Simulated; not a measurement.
# Si_Ca (+1) in a 56-atom cell of CaLa2S4 (I-42d)

Aim: the structure, spin and electronic states of Si_Ca in CaLa2S4 (I-42d) with charge +1. The model is a cell of 56 host atoms with 1 Ca taken out and 1 Si put in.

Program: an electronic-structure code. Level of theory: plane-wave PAW DFT, PBEsol and HSE06; relaxation and single points of a defect supercell at fixed charge in a uniform background. Results are calculated unless marked as measured.

Most raw output is cut from this account.

In doubt: a hybrid run on one k-point (steps 3, 4), which bears on gaps, levels and energies.

**1. The starting structure**

The cell holds 56 atoms: 7 Ca, 1 Si, 16 La and 32 S. Cell: a = 12.120 Å, b = 12.120 Å, c = 12.088 Å, α = 60.1°, β = 60.1°, γ = 59.8°. It derives from CaLa2S4 (space group I-42d). Nearest the centre at fractional (0.500, 0.500, 0.500): Si3 at 0.00 Å, S30 at 2.86 Å, S39 at 2.86 Å, S46 at 2.86 Å, S43 at 2.86 Å, S34 at 3.06 Å, S50 at 3.06 Å, S56 at 3.06 Å. The cell carries charge +1.

The host's dielectric constants go in as inputs: (7.84, 7.84, 7.91) for the electrons alone, (19.34, 19.34, 21.06) with the ions, from a response run on this crystal (DFPT, PBEsol) at that run's own cell.

The cell's shortest repeat is 12.1 Å.

Spin is on, and the cell's moment is fixed at 1 μB.

**2. Relaxation, PBEsol**

Each atom starts 0.05 Å or so off its site in a random direction: a symmetric start keeps its symmetry, and would miss off-centre moves and Jahn–Teller distortions. Forces are taken at one point at (¼, ¼, ¼). The cell holds 1 electron fewer than the neutral one, with a uniform background that keeps it neutral on the whole. The electron count is odd, so at least one spin is unpaired; this run locks the moment at 1 μB.

qp1_M1.relax/input.yaml

```yaml
crystal:
  lattice:
    - [0.0, 8.54729057, 8.59293813]
    - [8.54729057, 0.0, 8.59293813]
    - [8.54729057, 8.54729057, 0.0]
  atoms:
    - { symbol: Ca, position: [0.0, 0.0, 0.0] }
    - { symbol: Ca, position: [0.25, 0.25, 0.25] }
    - { symbol: Ca, position: [0.5, 0.5, 0.5] }
    - { symbol: Ca, position: [0.75, 0.75, 0.75] }
    - { symbol: Ca, position: [0.125, 0.625, 0.875] }
    - { symbol: Ca, position: [0.375, 0.875, 0.125] }
    - { symbol: Ca, position: [0.625, 0.125, 0.375] }
    - { symbol: Ca, position: [0.875, 0.375, 0.625] }
[... 44 atom lines left out ...]
    - { symbol: S, position: [0.026317, 0.774242, 0.651122] }
    - { symbol: S, position: [0.276317, 0.024242, 0.901122] }
    - { symbol: S, position: [0.526317, 0.274242, 0.151122] }
    - { symbol: S, position: [0.776317, 0.524242, 0.401122] }
  supercell: [1, 1, 1]
  defects: [{ substitution: { at: 2, symbol: Si } }]
total_charge: 1
basis:
  ecutwfc: 420
  xc_grid: 2
hamiltonian:
  xc: pbesol
kpoints:
  mp_grid: { grid: [1, 1, 1], shift: [0.25, 0.25, 0.25] }
magnetization:
  spin_polarized: true
  initial_magnetization: 1
  spin_locking: { lock_magnetization: hard }
scf:
  occupations: { method: fixed }
  max_iter: 60
output:
  forces: true
  charged_corrections:
    epsilon: [7.84, 7.84, 7.91]
    static_epsilon: [19.34, 19.34, 21.06]
    defect_position: [0.5, 0.5, 0.5]
relax:
  f_tol: 0.02
  max_steps: 60
  random_displacement: { amplitude: 0.05, seed: 1593 }
checkpoint:
  write: "../qp1_M1.relax.run"
  compress: false
  write_wavefunctions: true
  write_every: 100000
```

Launch:

```
$ dft run input.yaml --threads 8 --pin off --max-ram 17899MiB --backend cpu --events-out ev --progress --plain --runs-dir out
```

The job ended after 4.3 min (8 threads of Arm Neoverse V1, shared host; peak memory 4 GiB).

The steps of the relaxation:

```tsv
step	energy less that of the first step (eV)	largest force component (eV/Å)
1	0.0000	0.5623
2	0.4304	1.1749
3	-0.4902	0.2203
4	-0.5965	0.3525
5	-0.8164	0.3680
6	-0.9629	0.6722
7	-1.1814	0.5176
8	-1.3279	0.6142
9	-1.3715	0.3412
10	-1.4194	0.1119
11	-1.4281	0.0419
12	-1.4291	0.0174
```

Relaxation step 2 was tried and not accepted.

The atoms that moved most (Å, from the sites as typed, ahead of the random displacement, the mean shift of all atoms taken out):

```tsv
atom	dx	dy	dz	length
Si3	-0.464	-0.092	-0.634	0.791
S46	-0.147	0.489	-0.006	0.511
S43	0.052	-0.476	-0.023	0.479
S39	0.269	0.094	-0.083	0.297
S48	-0.069	-0.190	0.038	0.205
S41	0.077	0.146	0.031	0.168
S56	-0.030	0.054	0.127	0.142
S27	0.024	-0.038	0.126	0.134
```

The largest force component ends at 0.0174 eV/Å, within the tolerance of 0.02 eV/Å. The energy fell by 1.43 eV, counted from the randomly displaced start.

Neighbours of Si3 at the end:

```tsv
atom	distance (Å)
S34	2.266
S39	2.296
S43	2.383
S46	2.384
S50	2.858
La14	3.559
S30	3.586
La11	3.587
```

Among the atoms that came to bonding distance: S34–Si3 2.27 Å (from 3.06).

**3. Relaxation, HSE06**

A change of functional changes the forces, most of all where a carrier localises, so the structure is relaxed again under HSE06.

The sampling is now the zone centre alone.

qp1_M1.hrelax/input.yaml

```yaml
crystal:
  checkpoint: "../qp1_M1.relax.run"
  host: checkpoint
total_charge: 1
basis:
  ecutwfc: 420
  xc_grid: 2
hamiltonian:
  xc: hse06
kpoints:
  mp_grid: { grid: [1, 1, 1] }
magnetization:
  spin_polarized: true
  initial_magnetization: 1
  spin_locking: { lock_magnetization: hard }
scf:
  occupations: { method: fixed }
  max_iter: 60
output:
  forces: true
  charged_corrections:
    epsilon: [7.84, 7.84, 7.91]
    static_epsilon: [19.34, 19.34, 21.06]
    defect_position: [0.5, 0.5, 0.5]
relax:
  f_tol: 0.03
  max_steps: 40
  escape_saddle: false
checkpoint:
  read: "../qp1_M1.relax.run"
  write: "../qp1_M1.hrelax.run"
  compress: false
  write_wavefunctions: true
  write_every: 100000
```

Run time: 22 min. Hardware: 8 threads; peak memory 3.8 GiB; 2.8 h of CPU time.

The steps of the relaxation:

```tsv
step	energy less that of the first step (eV)	largest force component (eV/Å)
1	0.0000	0.1955
2	0.0000	0.3070
3	-0.0149	0.1373
4	-0.0175	0.0796
5	-0.0199	0.0424
6	-0.0204	0.0328
7	-0.0207	0.0045
```

The atoms that moved most (Å):

```tsv
atom	dx	dy	dz	length
Si3	-0.054	-0.012	0.049	0.074
S50	0.031	0.009	-0.050	0.060
S43	0.000	-0.035	-0.004	0.035
S34	0.008	0.009	0.031	0.034
S39	-0.005	-0.006	0.019	0.021
S44	0.010	-0.016	-0.006	0.020
S33	-0.014	0.007	-0.009	0.018
La14	0.000	-0.017	0.002	0.017
```

The largest force component ends at 0.0045 eV/Å, within the tolerance of 0.03 eV/Å. The energy fell by 0.02 eV.

Neighbours of Si3 at the end:

```tsv
atom	distance (Å)
S39	2.239
S34	2.249
S43	2.356
S46	2.393
S50	2.990
La14	3.543
La11	3.620
S30	3.632
```

**4. Single point on the relaxed structure**

The energy is taken again at one point at (¼, ¼, ¼), on the same structure. This run also reports how far each state near the gap is spread, and the spin density at the nuclei.

The sampling is now one point at (¼, ¼, ¼).

qp1_M1.hybq/input.yaml

```yaml
crystal:
  checkpoint: "../qp1_M1.hrelax.run"
  host: checkpoint
total_charge: 1
basis:
  ecutwfc: 420
  xc_grid: 2
hamiltonian:
  xc: hse06
kpoints:
  mp_grid: { grid: [1, 1, 1], shift: [0.25, 0.25, 0.25] }
magnetization:
  spin_polarized: true
  initial_magnetization: 1
  spin_locking: { lock_magnetization: hard }
scf:
  occupations: { method: fixed }
  max_iter: 60
output:
  forces: true
  charged_corrections:
    epsilon: [7.84, 7.84, 7.91]
    static_epsilon: [19.34, 19.34, 21.06]
    defect_position: [0.5, 0.5, 0.5]
  eigenvalues: true
  eigenstates: { localisation: true }
  populations: true
  efg: {}
  write_density: true
  write_potential: true
  volumetric_format: npy
checkpoint:
  read: "../qp1_M1.hrelax.run"
  write: "../qp1_M1.hybq.run"
  compress: false
  write_wavefunctions: false
  write_every: 100000
```

The job ended after 14 min (8 threads; peak memory 6.2 GiB; 1.7 h of CPU time).

Under HSE06 at one point at (¼, ¼, ¼) the largest force component on this structure is 0.04 eV/Å.

States next to the filling edge at the first k-point, on the run's own zero (eigenstates.tsv). The participation number counts the atoms that a state is spread over, of 56; bands count from 0.

```tsv
spin	band	energy (eV)	occupation	participation	largest share on	share
down	214	8.003	1.00	21.5	S30	0.16
down	215	8.050	1.00	32.7	S56	0.06
down	216	8.169	1.00	34.1	S49	0.06
down	217	8.259	1.00	27.2	S30	0.11
down	218	8.303	1.00	22.6	S50	0.08
down	219	8.419	1.00	17.1	S56	0.15
down	220	10.730	0.00	9.7	Si3	0.25
down	221	11.540	0.00	45.2	La21	0.05
down	222	11.747	0.00	45.7	La12	0.05
down	223	11.791	0.00	41.6	La14	0.05
down	224	11.922	0.00	38.8	La18	0.07
up	215	8.034	1.00	32.1	S56	0.06
up	216	8.159	1.00	34.3	S49	0.06
up	217	8.243	1.00	26.5	S30	0.11
up	218	8.296	1.00	22.3	S30	0.08
up	219	8.412	1.00	17.0	S56	0.15
up	220	9.614	1.00	7.2	Si3	0.28
up	221	11.509	0.00	44.6	La21	0.04
up	222	11.725	0.00	46.1	La12	0.05
up	223	11.774	0.00	41.5	La14	0.05
up	224	11.896	0.00	38.0	La18	0.06
up	225	11.977	0.00	39.3	La21	0.06
```

Under HSE06 at one point at (¼, ¼, ¼), the highest filled state is spin up, spread over 7 of 56 atoms, and the lowest empty one, 1.12 eV above it, is spin down, spread over 10 of 56 atoms.

Valence electrons by atom (Löwdin), nearest atoms first, with the excess over far atoms of the same element, which can also hold differences between inequivalent host sites (the log counts sites from 0):

```tsv
atom	distance from the centre (Å)	electrons	excess
Si3	0.79	3.421	-
S43	2.37	6.326	-0.244
S46	2.37	6.355	-0.215
S39	2.57	6.363	-0.207
S30	3.00	6.443	-0.127
S34	3.01	6.388	-0.182
S50	3.12	6.484	-0.086
S27	3.19	6.485	-0.085
```

The largest moments in the atoms' spheres: Si3 0.19, S46 0.10, S43 0.09, S39 0.03, S34 0.01, S41 0.01 μB.

Contact couplings A = (2/3) μ0 ge μB gN μN ρs / (2S h), for each element's most abundant magnetic isotope:

```tsv
atom	isotope	distance from the centre (Å)	contact spin density (e/Å³)	A (MHz)
Si3	29Si	0.79	12.0	-1577.1
S43	33S	2.37	1.07	54.3
S46	33S	2.37	1.06	53.8
La24	139La	5.99	0.144	13.6
La16	139La	5.98	0.124	11.7
La13	139La	5.91	0.104	9.8
La14	139La	4.01	-0.0842	-7.9
La21	139La	5.93	0.0775	7.3
S39	33S	2.57	0.141	7.2
La11	139La	4.13	-0.0754	-7.1
```

Spin density in the bc plane at fractional x = 0.500, through the centre, with atoms of Si and La and S within 0.45 Å of it.

Values in e/Å³, 13 rows by 16 columns, each cell a mean:
```
0.00 0.00 0.00 0.00 0.00 0.00 0.00 0.00 0.00 0.00 0.00 0.00 0.00 0.00 0.00 0.00
0.00 0.00 0.00 0.00 0.00 0.00 0.00 0.00 0.00 0.00 0.00 0.00 0.00 0.00 0.00 0.00
0.00 0.00 0.00 0.00 0.00 0.00 0.00 0.00 0.00 0.00 0.00 0.00 0.00 0.00 0.00 0.00
0.00 0.00 0.00 0.00 0.00 0.00 0.00 0.00 0.00 0.00 0.00 0.00 0.00 0.00 0.00 0.00
0.00 0.00 0.00 0.00 0.00 0.00 0.00 0.00 0.00 0.00 0.00 0.00 0.00 0.00 0.00 0.00
0.00 0.00 0.00 0.00 0.00 0.00 0.03 0.08 0.03 0.00 0.00 0.00 0.00 0.00 0.00 0.00
0.00 0.00 0.00 0.00 0.00 0.00 0.01 0.07 0.11 0.02 0.00 0.00 0.00 0.00 0.00 0.00
0.00 0.00 0.00 0.00 0.00 0.00 0.00 0.01 0.03 0.01 0.00 0.00 0.00 0.00 0.00 0.00
0.00 0.00 0.00 0.00 0.00 0.00 0.00 0.00 0.00 0.00 0.00 0.00 0.00 0.00 0.00 0.00
0.00 0.00 0.00 0.00 0.00 0.00 0.00 0.00 0.00 0.00 0.00 0.00 0.00 0.00 0.00 0.00
0.00 0.00 0.00 0.00 0.00 0.00 0.00 0.00 0.00 0.00 0.00 0.00 0.00 0.00 0.00 0.00
0.00 0.00 0.00 0.00 0.00 0.00 0.00 0.00 0.00 0.00 0.00 0.00 0.00 0.00 0.00 0.00
0.00 0.00 0.00 0.00 0.00 0.00 0.00 0.00 0.00 0.00 0.00 0.00 0.00 0.00 0.00 0.00
```
Columns run along b (12.1 Å), rows up along c (12.1 Å). Atoms in or near the plane, at fractional coordinates: Si at (0.44, 0.50), La at (0.11, 0.76), La at (0.39, 0.86), S at (0.79, 0.29), S at (0.92, 0.65), S at (0.28, 0.15).

Valence density in the bc plane at fractional x = 0.500, through the centre, with atoms of Si and La and S within 0.45 Å of it. It is the smooth field of the valence electrons, not physical close to the nuclei.

Ten even steps from '0' (0.0 e/Å³) to '9' (1.6 e/Å³), each cell a mean:
```
0012221101222100000001233210000000
0000111102588630000000011100000000
0111000001699995100000011000000000
1455310000389898310000111100000000
2799962000026898410000011100000000
1598896200001233210000000001122110
1269998410000000000111000001245542
2113676310000000000122100000146555
4200111100001100000122211000025556
4200000100011111000011111110002355
1100001121111111100000011111000112
0000001233222100110000000011100000
0000000123222110111000000000000111
2100000011111111111000000100000123
5320000000000011110000012332100134
4421000000000011100000013666410013
2221000000000001100000002554641001
0110001121100011100000001355653100
0100002455421011100000000023432100
1110001465653101110000000000111000
0111000255564200001122210000000000
0111000013554200001245542000000000
0112110000111100000136664200000000
0012221000000000000014565310000000
```
Columns run along b (12.1 Å), rows up along c (12.1 Å). Atoms in or near the plane, at fractional coordinates: Si at (0.44, 0.50), La at (0.11, 0.76), La at (0.39, 0.86), S at (0.79, 0.29), S at (0.92, 0.65), S at (0.28, 0.15).

Electrostatic potential energy in the bc plane at fractional x = 0.500, through the centre, with atoms of Si and La and S within 0.45 Å of it. With pseudopotentials it is smooth inside the atoms' cores, unlike the true potential.

Ten even steps from '0' (-31 eV) to '9' (14 eV), each cell a mean:
```
9999889987666789999999877899999999
9999999986300258999999888999999999
8888899987201103799998888899999999
7433578998511300589998877789999998
6100026899862000479999887788999998
7303402689987655689999998888988999
8730100489999988899999999999863368
8875212579999999999988999999951113
6898877789999999999998899899984111
6999999999988788999999988888898644
9999999988985224799999998777889998
9999999887885000169999999877789999
9999889988887400037999999988889999
8999888899999863257999999999999987
5789988899999988888999998778999986
6689999999999999999999997312699997
8889999999999888999999998311169999
8999999989998888889999999731148999
8889999633689877788999999987678998
7778899611148887778999999999999998
8777899851115898888888999988899999
9888899986447999999874468988888999
9988899999989999999973115898888999
9998889999889999999996324799999999
```
Columns run along b (12.1 Å; values clipped at the 3rd and 97th percentile), rows up along c (12.1 Å). Atoms in or near the plane, at fractional coordinates: Si at (0.44, 0.50), La at (0.11, 0.76), La at (0.39, 0.86), S at (0.79, 0.29), S at (0.92, 0.65), S at (0.28, 0.15).

**5. Results**

* charge: +1
* total moment: 1.00 μB, locked in the input
* energy gained in the first finished relaxation of this state as set up: 1.43 eV, from the randomly displaced start
* largest displacement from the ideal sites (HSE06): 0.80 Å, counted against the far atoms
* neighbours of Si3 (HSE06): S 2.24, S 2.25, S 2.36, S 2.39, S 2.99, La 3.54 Å
* move of Si3 off its site: 0.80 Å
* highest filled state at the first k-point: spin up, spread over 7 of 56 atoms
* lowest empty state at the first k-point: 1.12 eV above it, spin down, spread over 10 of 56 atoms
* largest moment in an atom's sphere: 0.19 μB on Si3, 0.8 Å from the centre
* largest contact hyperfine coupling: -1577 MHz (29Si, Si3)

**Reading.** At charge +1 the cell relaxes by 1.43 eV from its start (a figure that depends in part on that start) in its first finished relaxation; after the last one (HSE06) atoms stand up to 0.80 Å from the ideal sites; at the first k-point the highest filled state is spread over 7 of 56 atoms and the lowest empty one lies 1.12 eV above it. The energy fell by 1.429 eV from the randomly displaced start; against the sites as typed, Si3 ends farthest off, by 0.79 Å, once the mean shift is taken out. Si3 ends 0.79 Å from where it was put, so the defect's name tells the start alone. Under HSE06, first to last step the energy falls by 0.021 eV; the largest move, 0.07 Å, is that of Si3. Limits: one k-point off the zone centre stands for the whole zone; spin–orbit coupling, which can matter with heavy atoms, is left out.

[Logs are printed without paths, hosts, clocks, repeated set-up lines and the standing remarks that a program may print on its own settings, such as how far it seeks lower states.]

[Hosts, paths, dates, database ids (printed as entryN), source tags and the programs' standing remarks are cut or masked in the printed files.]

[A defect's name tells the site on which it was built; relaxed atoms can leave that site.]

[For some hosts the program warned that the k-mesh of the response run may be too coarse for force constants and the static dielectric constant; such warnings are not shown here.]
